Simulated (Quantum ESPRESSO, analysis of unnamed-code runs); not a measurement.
Records of electronic-structure calculations.

**In2Ge2O7 (C2/m):F_O (0), modes by finite differences (Quantum ESPRESSO)**

The cell holds 44 atoms: 8 In, 8 Ge, 27 O and 1 F. Its edges and angles: a = 10.023 Å, b = 7.359 Å, c = 10.938 Å, α = 62.9°, β = 50.5°, γ = 76.3°. It derives from In2Ge2O7. Nearest the centre at fractional (0.750, 0.750, 0.250): F35 at 0.01 Å, Ge11 at 1.93 Å, Ge15 at 1.94 Å, O39 at 2.64 Å, O43 at 2.65 Å, O32 at 2.74 Å, O25 at 2.75 Å, O17 at 2.75 Å.

| Property | Result |
| --- | --- |
| method | Quantum ESPRESSO plane-wave DFT, LDA, GBRV 1.5 LDA potentials; relaxation of all atoms of a defect supercell at fixed charge in a uniform background (and 2 further levels or steps) |
| program | Quantum ESPRESSO 7.5 and analysis of the unnamed code runs 0.2.0 |
| settings of one run | cutoff 612.256 eV, 201 bands, valence O: 6.0, In: 13.0, Ge: 14.0, F: 7.0 e, potential kinds O: us, In: us, Ge: us, F: us, LDA form PZ81 |
| cost | 19 runs, 31 min in all on 4 MPI ranks of Arm Neoverse V1, shared host (the runs of this entry) |
| notes | Limits: harmonic modes at zero temperature, one cell at the zone centre, and LDA’s own bond lengths, which move frequencies by a few per cent; hydrogen in a bridge or a short hydrogen bond is strongly anharmonic, and modes on the outer displaced atoms depend on the cut. |
| atoms displaced | 3 |
| highest modes | 421, 407, 402, 388 cm⁻¹ |
| highest mode lies on | F35, share 0.98 |

The highest mode lies at 421 cm⁻¹, with a share of 0.98 on F35. In the relaxed cell the nearest neighbours of F35 are Ge11 at 1.93 Å, Ge15 at 1.94 Å and O39 at 2.64 Å.

[Hosts, paths, dates, database ids (printed as entryN), source tags and the programs' standing remarks are cut or masked in the printed files.]
